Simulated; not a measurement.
# ScS (Fm-3m): from the cell to its phonons, part 3 of 3

Task: relax ScS (Fm-3m), then find its harmonic phonons.

DFT PBEsol, scalar-relativistic, plane waves, PAW.

So far. Step 3 (Tight relaxation): The forces vanish by symmetry and the pressure is 0.002 GPa, within the tolerances set. The cell now holds 17.03 Å³/atom. Step 4 (Zone-centre response): Before it was imposed, the acoustic sum rule was missed by 3.5e-5 eV/Å². Small misses are needed for a sound result but don't prove that mesh and cutoff are converged. The lowest optical mode is real, 326 cm⁻¹. The relaxed cell has a = 5.146 Å (conventional setting).

The database entry behind the starting cell differs from later determinations by our own check (about 0.5 % short, Sc-poor sample), so it need not match the best structure at ambient conditions.

### 5. Response at finite wavevector (continued)

Interpolated from a 4×4×4 q mesh. The phonon branches at the labelled points (cm⁻¹):

| point | branch 1 | branch 2 | branch 3 | branch 4 | branch 5 | branch 6 |
| --- | --- | --- | --- | --- | --- | --- |
| Γ | 0 | 0 | 0 | 326 | 326 | 326 |
| halfway | 93 | 93 | 190 | 301 | 329 | 329 |
| X | 116 | 116 | 125 | 325 | 325 | 338 |
| halfway | 118 | 126 | 131 | 322 | 324 | 336 |
| U | 109 | 146 | 153 | 314 | 319 | 332 |
| jump to K | 109 | 146 | 153 | 314 | 319 | 332 |
| halfway | 109 | 161 | 174 | 298 | 309 | 330 |
| Γ | 0 | 0 | 0 | 326 | 326 | 326 |
| halfway | 127 | 127 | 159 | 316 | 316 | 320 |
| L | 141 | 194 | 194 | 286 | 286 | 324 |
| halfway | 130 | 153 | 179 | 296 | 316 | 326 |
| W | 129 | 129 | 148 | 296 | 331 | 331 |
| halfway | 115 | 133 | 137 | 312 | 329 | 335 |
| X | 116 | 116 | 125 | 325 | 325 | 338 |

The phonon branches as a text plot (rows in cm⁻¹):

```
    331 |**********************************      ****************
    317 |  **    *     ********  ***       ******     **      **
    303 |    ****          *   **            **     **********
    289 |                   ****               *******
    275 |
    260 |
    246 |
    232 |
    218 |
    204 |
    190 |      *                                ******
    176 |    ** *           *****              *    * **
    162 |        *         **** **          ****     *  *
    148 |   *           ***                  *  *     ** ****
    134 |         ***  **        ***       **    **************
    120 |        ********   ****                           ******
    106 |  *    *        ***    * **      **
     92 |      *                 *  *
     77 |    **                     *    **
     63 |   *                     **
     49 | *                         **   *
     35 |  *                         *  *
     21 | *                          *  *
      7 |*                            **
         Γ           X  U|K            Γ         L        W     X
```

Tetrahedra on a 24×24×24 mesh, mean over bins of 5 cm-1. Interpolated from a 4×4×4 q mesh. The phonon density of states by wavenumber; read off at these points:

| wavenumber (cm⁻¹) | phonon density of states (1/cm⁻¹/cell) |
| --- | --- |
| 2 | 0 |
| 12 | 3.0e-5 |
| 28 | 2.7e-4 |
| 38 | 5.8e-4 |
| 48 | 9.8e-4 |
| 62 | 0.00178 |
| 72 | 0.0025 |
| 82 | 0.0034 |
| 92 | 0.00455 |
| 108 | 0.00801 |
| 118 | 0.0342 |
| 128 | 0.0472 |
| 142 | 0.0396 |
| 152 | 0.0332 |
| 162 | 0.0340 |
| 178 | 0.0392 |
| 188 | 0.0120 |
| 198 | 0 |
| 212 | 0 |
| 222 | 0 |
| 232 | 0 |
| 248 | 0 |
| 258 | 0 |
| 268 | 0 |
| 278 | 0 |
| 292 | 0.0278 |
| 302 | 0.0438 |
| 312 | 0.0556 |
| 328 | 0.165 |
| 338 | 0.00411 |

The partial phonon density of states has structure finer than the step of the table below, so its rows give means over 10 cm⁻¹, whole bins alone (the curve runs from -10 to 358 cm⁻¹). Peaks (cm⁻¹: height): S 126.5: 0.0134, 327.7: 0.0974; Sc 138.0: 0.0342, 175.0: 0.0337, 327.7: 0.0429.

Phonopy on the run's constants, 19x19x19 mesh, Gaussian sigma 2.6 cm-1. Interpolated from a 4×4×4 q mesh. Partial phonon density of states against wavenumber; means over each step; values in 1/cm⁻¹/cell:

| wavenumber (cm⁻¹) | S | Sc |
| --- | --- | --- |
| 0 | 1.6e-5 | 2.2e-5 |
| 10 | 6.0e-7 | 1.5e-6 |
| 20 | 7.6e-5 | 1.1e-4 |
| 30 | 1.5e-4 | 2.2e-4 |
| 40 | 3.0e-4 | 4.4e-4 |
| 50 | 4.5e-4 | 6.7e-4 |
| 60 | 6.1e-4 | 9.0e-4 |
| 70 | 9.4e-4 | 0.00141 |
| 80 | 0.00131 | 0.00202 |
| 90 | 0.00162 | 0.00257 |
| 100 | 0.00225 | 0.00370 |
| 110 | 0.00495 | 0.0103 |
| 120 | 0.0115 | 0.0261 |
| 130 | 0.0128 | 0.0317 |
| 140 | 0.0107 | 0.0323 |
| 150 | 0.00619 | 0.0273 |
| 160 | 0.00427 | 0.0294 |
| 170 | 0.00268 | 0.0315 |
| 180 | 0.00128 | 0.0280 |
| 190 | 2.4e-4 | 0.00874 |
| 200 | 3.2e-6 | 2.9e-4 |
| 210 | 0 | 0 |
| 220 | 0 | 0 |
| 230 | 0 | 0 |
| 240 | 0 | 0 |
| 250 | 0 | 0 |
| 260 | 0 | 0 |
| 270 | 0 | 0 |
| 280 | 0.00160 | 3.2e-5 |
| 290 | 0.0217 | 0.00117 |
| 300 | 0.0407 | 0.00400 |
| 310 | 0.0423 | 0.00759 |
| 320 | 0.0602 | 0.0188 |
| 330 | 0.0677 | 0.0295 |
| 340 | 0.00374 | 0.00143 |
| 350 | 3.0e-6 | 1.2e-6 |

Second derivatives of the energy by pair, one row for each kind of neighbour of each atom listed. Each entry sums the pair over the periodic images of the supercell that the q mesh stands for, and in a polar crystal it holds the long-range dipole part too. Force constants by pair, by row:

| atom | neighbour | distance (Å) | third of the trace (eV/Å²) | along the pair's line (eV/Å²) |
| --- | --- | --- | --- | --- |
| Sc1 | itself | 0 | 6.466 | – |
| Sc1 | S | 2.573 | -1.16 | -3.266 |
| Sc1 | Sc | 3.639 | 0.0805 | 0.2209 |
| Sc1 | S | 4.457 | -0.0478 | -0.1057 |
| Sc1 | Sc | 5.146 | 0.1702 | 0.6516 |
| Sc1 | S | 5.753 | -0.0144 | -0.0541 |
| Sc1 | Sc | 6.302 | -0.0356 | -0.0909 |
| Sc1 | Sc | 7.277 | -0.015 | -0.0348 |
| S2 | itself | 0 | 9.7 | – |
| S2 | Sc | 2.573 | -1.16 | -3.266 |
| S2 | S | 3.639 | -0.1135 | -0.3838 |
| S2 | Sc | 4.457 | -0.0478 | -0.1057 |
| S2 | S | 5.146 | -0.1393 | -0.4071 |
| S2 | Sc | 5.753 | -0.0144 | -0.0541 |
| S2 | S | 6.302 | -0.0029 | -0.0031 |
| S2 | S | 7.277 | 0.0015 | 0.026 |

Harmonic thermodynamic functions per atom, from the density of states. Interpolated from a 4×4×4 q mesh. Thermodynamic functions, by row:

| T (K) | F_vib (meV/atom) | S (J/mol-atom/K) | C_V (J/mol-atom/K) |
| --- | --- | --- | --- |
| 0 | 42.7 | 0 | 0 |
| 50 | 42.54 | 1.352 | 3.9 |
| 100 | 40.57 | 6.54 | 11.64 |
| 200 | 27.9 | 17.57 | 19.64 |
| 300 | 5.04 | 26.13 | 22.31 |
| 400 | -25.59 | 32.72 | 23.4 |
| 500 | -62.33 | 38 | 23.93 |
| 600 | -104 | 42.4 | 24.23 |
| 700 | -150 | 46.15 | 24.42 |
| 800 | -199.5 | 49.41 | 24.54 |
| 900 | -252.3 | 52.31 | 24.62 |
| 1000 | -307.9 | 54.91 | 24.68 |

Harmonic mean-square displacement, third of the trace. Interpolated from a 4×4×4 q mesh. Mean square displacements, by row:

| T (K) | Sc1 U_eq (Å²) | S2 U_eq (Å²) |
| --- | --- | --- |
| 0 | 0.00237 | 0.00222 |
| 100 | 0.00321 | 0.00276 |
| 300 | 0.00751 | 0.00565 |
| 600 | 0.01459 | 0.0107 |

Symmetry leaves 8 wavevectors to solve. The lowest mode among them, the acoustic zeros apart, lies at q = (0, 0.25, 0.25) and is real, 92.6 cm⁻¹.

### 6. Outcome

| Quantity | Value |
| --- | --- |
| space group after relaxation (within 0.01 Å) | Fm-3m |
| volume per atom | 17.0 Å³ |
| electronic character | no gap on this mesh |
| highest optical mode at the zone centre (no LO-TO term) | 326 cm⁻¹ |
| lowest optical zone-centre mode | 326 cm⁻¹ |
| lowest mode on the q mesh (acoustic modes at Γ apart) | 92.6 cm⁻¹ |
| highest frequency on the path or at a solved wavevector | 338 cm⁻¹ |
| zero-point energy per atom | 42.7 meV |
| heat capacity at 300 K | 22.3 J/(mol atoms K) |
| vibrational entropy at 300 K | 26.1 J/(mol atoms K) |
| Debye temperature (second moment) | 458 K |
| imaginary modes on the 4×4×4 q mesh | none |

What this shows: The structure is a minimum as far as tested: no mode is imaginary at the 8 irreducible wavevectors of the 4×4×4 mesh, and the softest away from the acoustic zeros lies at 93 cm⁻¹. The optical modes at Γ form one degenerate level at 326 cm⁻¹. On the path and the mesh, the widest gap between branches runs from 194 to 286 cm⁻¹. With no gap, or one that is small against the smearing, the frequencies hang on the k mesh and the smearing, most of all near Kohn anomalies. The phonon runs are without spin polarisation, although the cell has an odd electron count. These are harmonic frequencies at zero temperature: anharmonic shifts, linewidths and thermal expansion are left out.

Measured cost of this study's runs, whether or not they are used above (PBEsol, ScS, 2 atoms, cutoff 420 eV), all on 4 threads of Intel Xeon Platinum 8375C at 2.90GHz (Ice Lake), shared host:

| run | k-mesh | q-mesh | runs | wall time |
| --- | --- | --- | --- | --- |
| SCF | 6×6×6 | – | 1 | 1.6 s |
| cell relaxation | 12×12×12 | – | 2 | 1.7 to 2.4 s each |
| DFPT phonons | 12×12×12 | – | 1 | 4.7 s |
| DFPT phonons | 12×12×12 | 4×4×4 | 1 | 2 min |
| DFPT phonons | 12×12×12 | 2×2×2 | 1 | 20 s |
| DFPT phonons | 12×12×12 | 3×3×3 | 1 | 54 s |
| DFPT phonons | 12×12×12 | 6×6×6 | 1 | 6.4 min |

[Logs are printed without paths, hosts, clocks, repeated set-up lines and the standing remarks that a program may print on its own settings, such as how far it seeks lower states.]

[Hosts, paths, dates, database ids (printed as entryN), source tags and the programs' standing remarks are cut or masked in the printed files.]
